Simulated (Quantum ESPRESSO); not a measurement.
# MoP (P-6m2): the P K absorption edge, part 2 of 4

What does one-electron theory with a core hole give for the P K edge of MoP (P-6m2)?

Quantum ESPRESSO 7.5; X-ray absorption near-edge structure, plane-wave PAW PBE, one-electron final states by a Lanczos continued fraction.

So far. Step 2 (The field without a hole): The mesh shows no gap, so the system is treated as a metal and the core electron is put at the Fermi level (neutral cell). Step 3 (Spectrum without a core hole, P atom 2): Main maxima below 24 eV (height): 1.9 eV (1.17), 4.3 eV (1.76), 9.6 eV (1.15), 11.2 eV (1.26), 19.4 eV (1.32) and 20.7 eV (1.30). A K edge sees empty p states on the absorber.

### 6. The atom with a core hole

Level of this step: all-electron atom with a core hole and its PAW potential, PBE, scalar-relativistic (Quantum ESPRESSO).

The frozen core must hold the hole, so the absorber gets a data set of its own.

P.pbe-nl-kjpaw-1sch.ld1.in

```
&input
   title='P', zed=15., rel=1, iswitch=3, dft='PBE',
   config='1s1 2s2 2p6 3s2 3p4 3d-1'
/
&inputp
   file_pseudopw='P.pbe-nl-kjpaw-1sch.UPF', author='',
   lpaw=.true.,
   pseudotype=3,
   lloc=2,
   which_augfun='PSQ',
   rmatch_augfun_nc=.true.,
   nlcc=.true.,
   new_core_ps=.true.,
   rcore=1.5,
   tm=.true.,
   zval=6,
   lgipaw_reconstruction=.true., use_paw_as_gipaw=.true.
/
5
3S  1  0  2.00  0.00  1.50  1.80  0.0
3S  1  0  0.00  6.00  1.50  1.80  0.0
3P  2  1  4.00  0.00  1.50  1.80  0.0
3P  2  1  0.00  3.00  1.50  1.80  0.0
3D  3  2  0.00  1.50  1.70  1.70  0.0
```

Run with:

```sh
$ ld1.x < P.pbe-nl-kjpaw-1sch.ld1.in > P.pbe-nl-kjpaw-1sch.ld1.out
```

The log of the run:

```text
     [... banner and references ...]
PAW data will be used for GIPAW calculation
     --------------------------- All-electron run ----------------------------

     P
     scalar relativistic calculation

     atomic number is 15.00
     dft =PBE   lsd =0 sic =0 latt =0  beta=0.20 tr2=1.0E-14
     Exchange-correlation= PBE
                           (   1   4   3   4   0   0   0)
     mesh =1147 r(mesh) = 101.18493 a.u. xmin = -7.00 dx = 0.01250
     1 Ry =  13.60569312 eV, c = 137.03599908

     n l     nl                  e(Ry)          e(Ha)          e(eV)
     1 0     1S 1( 1.00)      -164.4193       -82.2097     -2237.0391
     2 0     2S 1( 2.00)       -14.8980        -7.4490      -202.6979
     2 1     2P 1( 6.00)       -11.5490        -5.7745      -157.1325
[...]
final scf error:  4.7E-15 reached in  32 iterations

     Etot =    -525.454656 Ry,    -262.727328 Ha,   -7149.174801 eV

     Ekin =     526.551564 Ry,     263.275782 Ha,    7164.098988 eV
     Encl =   -1282.423859 Ry,    -641.211930 Ha,  -17448.265483 eV
     Eh   =     268.666967 Ry,     134.333483 Ha,    3655.400301 eV
     Exc  =     -38.249327 Ry,     -19.124664 Ha,    -520.408607 eV

     normalization and overlap integrals

     s(1S/1S) =  1.000000  <r> =   0.1015  <r2> =    0.0138  r(max) =   0.0667
     s(1S/2S) = -0.000991
     s(1S/3S) = -0.000303
     s(2S/2S) =  1.000000  <r> =   0.4921  <r2> =    0.2881  r(max) =   0.3983
     s(2S/3S) = -0.000161
     s(2P/2P) =  1.000000  <r> =   0.4441  <r2> =    0.2462  r(max) =   0.3261
     s(2P/3P) = -0.000116
     s(3S/3S) =  1.000000  <r> =   1.7319  <r2> =    3.4913  r(max) =   1.4433
     s(3P/3P) =  1.000000  <r> =   2.0634  <r2> =    5.1305  r(max) =   1.5951

[...]
final scf error:  4.7E-15 reached in  32 iterations

     Etot =    -525.454656 Ry,    -262.727328 Ha,   -7149.174801 eV

     Ekin =     526.551564 Ry,     263.275782 Ha,    7164.098988 eV
     Encl =   -1282.423859 Ry,    -641.211930 Ha,  -17448.265483 eV
     Eh   =     268.666967 Ry,     134.333483 Ha,    3655.400301 eV
     Exc  =     -38.249327 Ry,     -19.124664 Ha,    -520.408607 eV

     normalization and overlap integrals

     s(1S/1S) =  1.000000  <r> =   0.1015  <r2> =    0.0138  r(max) =   0.0667
     s(1S/2S) = -0.000991
     s(1S/3S) = -0.000303
     s(2S/2S) =  1.000000  <r> =   0.4921  <r2> =    0.2881  r(max) =   0.3983
     s(2S/3S) = -0.000161
     s(2P/2P) =  1.000000  <r> =   0.4441  <r2> =    0.2462  r(max) =   0.3261
     s(2P/3P) = -0.000116
     s(3S/3S) =  1.000000  <r> =   1.7319  <r2> =    3.4913  r(max) =   1.4433
     s(3P/3P) =  1.000000  <r> =   2.0634  <r2> =    5.1305  r(max) =   1.5951

     ------------------------ End of All-electron run ------------------------

     ---------------------- Testing the pseudopotential ----------------------

     P
     scalar relativistic calculation

     atomic number is 15.00   valence charge is  6.00
     dft = SLA  PW   PBX  PBC   lsd =0 sic =0 latt =0  beta=0.20 tr2=1.0E-14
     mesh =1147 r(mesh) = 101.18493 xmin = -7.00 dx = 0.01250

     n l     nl             e AE (Ry)        e PS (Ry)    De AE-PS (Ry)
     1 0     3S   1( 2.00)       -1.21185       -1.21185        0.00000
     2 1     3P   1( 4.00)       -0.52329       -0.52330        0.00000

     eps = 6.1E-15  iter =  3

     Etot =    -525.454656 Ry,    -262.727328 Ha,   -7149.174801 eV
     Etotps =   -53.217676 Ry,     -26.608838 Ha,    -724.063366 eV

     Ekin =      25.814109 Ry,      12.907055 Ha,     351.218850 eV
     Encl =     -57.558409 Ry,     -28.779204 Ha,    -783.122045 eV
     Ehrt =      16.775948 Ry,       8.387974 Ha,     228.248401 eV
     Ecxc =     -38.249325 Ry,     -19.124662 Ha,    -520.408572 eV
     (Ecc =      -0.403928 Ry,      -0.201964 Ha,      -5.495719 eV)

     ---------------------- End of pseudopotential test ----------------------
```

The job ended after 0.84 s (1 MPI rank of Intel Xeon Platinum 8488C (Sapphire Rapids), shared host; peak memory 0.13 GiB).

Removing the core electron and adding it to the valence shell costs the free atom 2154.5 eV.

### 7. Supercell with XCH, P atom 2

The holes are 5.6 Å apart. The excited electron is kept in the cell, where it fills the lowest empty states and screens the hole.

scf.in

```
&control
   calculation='scf', prefix='x', pseudo_dir='../pp', outdir='tmp', tprnfor=.true.
/
&system
   ibrav=0, nat=12, ntyp=3, nbnd=71
   ecutwfc=49, ecutrho=340
   occupations='smearing', smearing='mv', degauss=0.015
/
&electrons
   conv_thr=1.2e-07, electron_maxstep=120
   mixing_beta=0.5
/
ATOMIC_SPECIES
Mo 1.0 Mo.pbe-spn-kjpaw.UPF
P0 1.0 P.pbe-nl-kjpaw-1sch.UPF
P 1.0 P.pbe-nl-kjpaw.UPF
CELL_PARAMETERS angstrom
  -4.83450000 2.79119988 0.00000000
  -4.83450000 -2.79119988 0.00000000
  0.00000000 0.00000000 6.38200000
ATOMIC_POSITIONS crystal
Mo   0.00000000 0.00000000 0.00000000
Mo   0.33333333 0.33333333 0.00000000
Mo   0.00000000 0.00000000 0.50000000
Mo   0.66666667 0.66666667 0.00000000
Mo   0.33333333 0.33333333 0.50000000
Mo   0.66666667 0.66666667 0.50000000
P0   0.33333333 0.66666667 0.25000000
P    0.66666667 0.00000000 0.25000000
P    0.33333333 0.66666667 0.75000000
P    0.00000000 0.33333333 0.25000000
P    0.66666667 0.00000000 0.75000000
P    0.00000000 0.33333333 0.75000000
K_POINTS automatic
5 5 4 0 0 0
```

Run with:

```sh
$ OMP_NUM_THREADS=1 mpirun --oversubscribe --bind-to none -np 4 pw.x -nk 4 -in scf.in > scf.out
```

The log of the run:

```text
     [... banner and references ...]
[banner, memory and clock lines left out]
using ibrav=0 with symmetry is DISCOURAGED, use correct ibrav instead

     G-vector sticks info

     bravais-lattice index     =            0
     lattice parameter (alat)  =      10.5492  a.u.
     unit-cell volume          =    1162.3205 (a.u.)^3
     number of atoms/cell      =           12
     number of atomic types    =            3
     number of electrons       =       115.00
     number of Kohn-Sham states=           71
     kinetic-energy cutoff     =      49.0000  Ry
     charge density cutoff     =     340.0000  Ry
     scf convergence threshold =      1.2E-07
     mixing beta               =       0.5000
     number of iterations used =            8  plain     mixing
     Exchange-correlation= SLA  PW   PBX  PBC
                           (   1   4   3   4   0   0   0)

     celldm(1)=  10.549207  celldm(2)=   0.000000  celldm(3)=   0.000000
     celldm(4)=   0.000000  celldm(5)=   0.000000  celldm(6)=   0.000000

     crystal axes: (cart. coord. in units of alat)
               a(1) = (  -0.866025   0.500000   0.000000 )
               a(2) = (  -0.866025  -0.500000   0.000000 )
               a(3) = (   0.000000   0.000000   1.143236 )

     reciprocal axes: (cart. coord. in units 2 pi/alat)
               b(1) = ( -0.577350  1.000000  0.000000 )
               b(2) = ( -0.577350 -1.000000  0.000000 )
               b(3) = (  0.000000  0.000000  0.874710 )

     PseudoPot. #1 for Mo:     Pseudo is Projector augmented-wave + core cor, Zval = 14.0

     ../pp/P.pbe-nl-kjpaw-1sch.UPF
     Pseudo is Projector augmented-wave + core cor, Zval =  6.0
[...]
Davidson diagonalization with overlap
     ethr =  3.66E-10,  avg # of iterations =  2.8

     End of self-consistent calculation

          k = 0.0000 0.0000 0.0000 (  6717 PWs)   bands (ev):

   -43.7491 -43.7285 -43.7124 -43.7124 -43.6930 -43.6930 -18.2345 -18.1452
   -18.1452 -17.9624 -17.9546 -17.9385 -17.9112 -17.9112 -17.8993 -17.8993
   -17.8993 -17.8936 -17.8609 -17.8609 -17.6922 -17.6922 -17.6652 -17.6652
[...]
15.7779  15.7779  15.9262  15.9262  16.1467  16.1467  16.3514  17.2455
    17.2455  17.7166  17.7166  18.0369  18.0369  18.0511  18.2742  18.7080
    18.9859  18.9859  19.9638  19.9638  20.3347  20.7497  21.4045

     [... bands of 14 further k-points ...]

     the Fermi energy is    17.6000 ev

!    total energy              =   -2515.22210471 Ry
     total all-electron energy =    -52535.543909 Ry
     estimated scf accuracy    <       0.00000002 Ry
     smearing contrib. (-TS)   =       0.00052395 Ry
     internal energy E=F+TS    =   -2515.22262867 Ry

     The total energy is F=E-TS. E is the sum of the following terms:
     one-electron contribution =    -144.05439719 Ry
     hartree contribution      =     148.81987285 Ry
     xc contribution           =    -145.10755272 Ry
     ewald contribution        =    -767.17209751 Ry
     one-center paw contrib.   =   -1607.70845410 Ry

     convergence has been achieved in  10 iterations

     Forces acting on atoms (cartesian axes, Ry/au):

     atom    1 type  1   force =    -0.00000000    0.00155099    0.00181907
     atom    2 type  1   force =    -0.00134320   -0.00077550    0.00181907
     atom    3 type  1   force =     0.00000000    0.00155099   -0.00181907
[...]
atom   11 type  3   force =     0.00000000   -0.00000000   -0.00000000
     atom   12 type  3   force =     0.00000000   -0.00000000    0.00000000

     Total force =     0.005856     Total SCF correction =     0.000554

     XML data file, charge density, pseudopotentials, collected wavefunctions
```

Run time: 46 s. Hardware: 4 MPI ranks; peak memory 0.28 GiB; 3 min of CPU time.

Energy with the hole: -714782.488 eV, cores included.

(Part 2 of 4 ends here.)

[Banner, clock and machine lines of the logs are left out without a mark of their own.]

[Logs are printed without paths, hosts, clocks, repeated set-up lines and the standing remarks that a program may print on its own settings, such as how far it seeks lower states.]

[Hosts, paths, dates, database ids (printed as entryN), source tags and the programs' standing remarks are cut or masked in the printed files.]

[Lists of maxima count a maximum above −3 eV only where it reaches 4 % of the highest in the window and stands out from its surroundings by 2 % of it (1.5 % where it reaches 55 %); shoulders and weaker maxima are passed over, and of the rest the first, up to two pre-edge ones and the few strongest are named.]
